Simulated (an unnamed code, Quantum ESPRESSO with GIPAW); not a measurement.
# How well GIPAW (PBEsol) gives 13C shifts

The shieldings are calculated: GIPAW with PBEsol, plane-wave PAW files from pslibrary 1.0.0 recipes, without spin-orbit coupling and without the macroscopic shape term, which differs by a few ppm between crystals (Quantum ESPRESSO with GIPAW, a patched development version). 

Measured isotropic shifts (zero at TMS) beside calculated shieldings:

```tsv
crystal	space group	site	geometry	measured δ (ppm)	σ_iso (ppm)	source
Li2CO3	C2/c	CO3	atoms relaxed	168.4	-4.3	Papenguth et al., American Mineralogist 74, 1152 (1989) (1989)
KHCO3	P2_1/c	CO3	atoms relaxed	161.4	0.8	PMC11186774 (2024)
CH3O3	P2_1/c	CO2C	atoms relaxed	163.1	-2.9	doi:10.1039/d3cp06197c (2024)
MgCO3	R-3c	CO3	atoms relaxed	169	-8.3	Papenguth et al., American Mineralogist 74, 1152 (1989) (1989)
```

Q: Fit σ_iso against δ and judge the accuracy.

Least squares over all points gives σ = 142.1 − 0.881 δ. Shifts read back from the line scatter by 1.6 ppm r.m.s. over a range of 8 ppm. The misses (ppm): Li2CO3 -2.2, KHCO3 -1.0, CH3O3 +1.5, MgCO3 +1.7. The slope has a standard error of 0.3, so it can't be told from one, the value for an exact theory.

Wall times in the study that this comes from, which may hold more runs than are used here, on shared hosts:

| program | run | level | formula | atoms | k-mesh | cutoff | hardware | wall time |
| --- | --- | --- | --- | --- | --- | --- | --- | --- |
| unnamed code | SCF and fields at the nuclei | PBEsol | MgCO3 | 10 | 5×5×5 | 420 eV | 4 threads of Arm Neoverse V1 | 2.4 s |
| unnamed code | SCF and fields at the nuclei | PBEsol | H3CO3 | 28 | 4×6×2 | 420 eV | 4 threads of Arm Neoverse V2 | 6.4 s |
| unnamed code | SCF and fields at the nuclei | PBEsol | KHCO3 | 24 | 5×3×2 | 420 eV | 8 threads of Arm Neoverse V1 | 3 s |
| unnamed code | SCF and fields at the nuclei | PBEsol | Li2CO3 | 12 | 4×4×3 | 420 eV | 8 threads of Arm Neoverse V1 | 1.2 s |

Each time is that of one step. Some steps read the files of earlier runs, which need not all be listed here.

[Logs are printed without paths, hosts, clocks, repeated set-up lines and the standing remarks that a program may print on its own settings, such as how far it seeks lower states.]

[Hosts, paths, dates, database ids (printed as entryN), source tags and the programs' standing remarks are cut or masked in the printed files.]

[This study's Quantum ESPRESSO runs used a patched development version (8.0dev).]
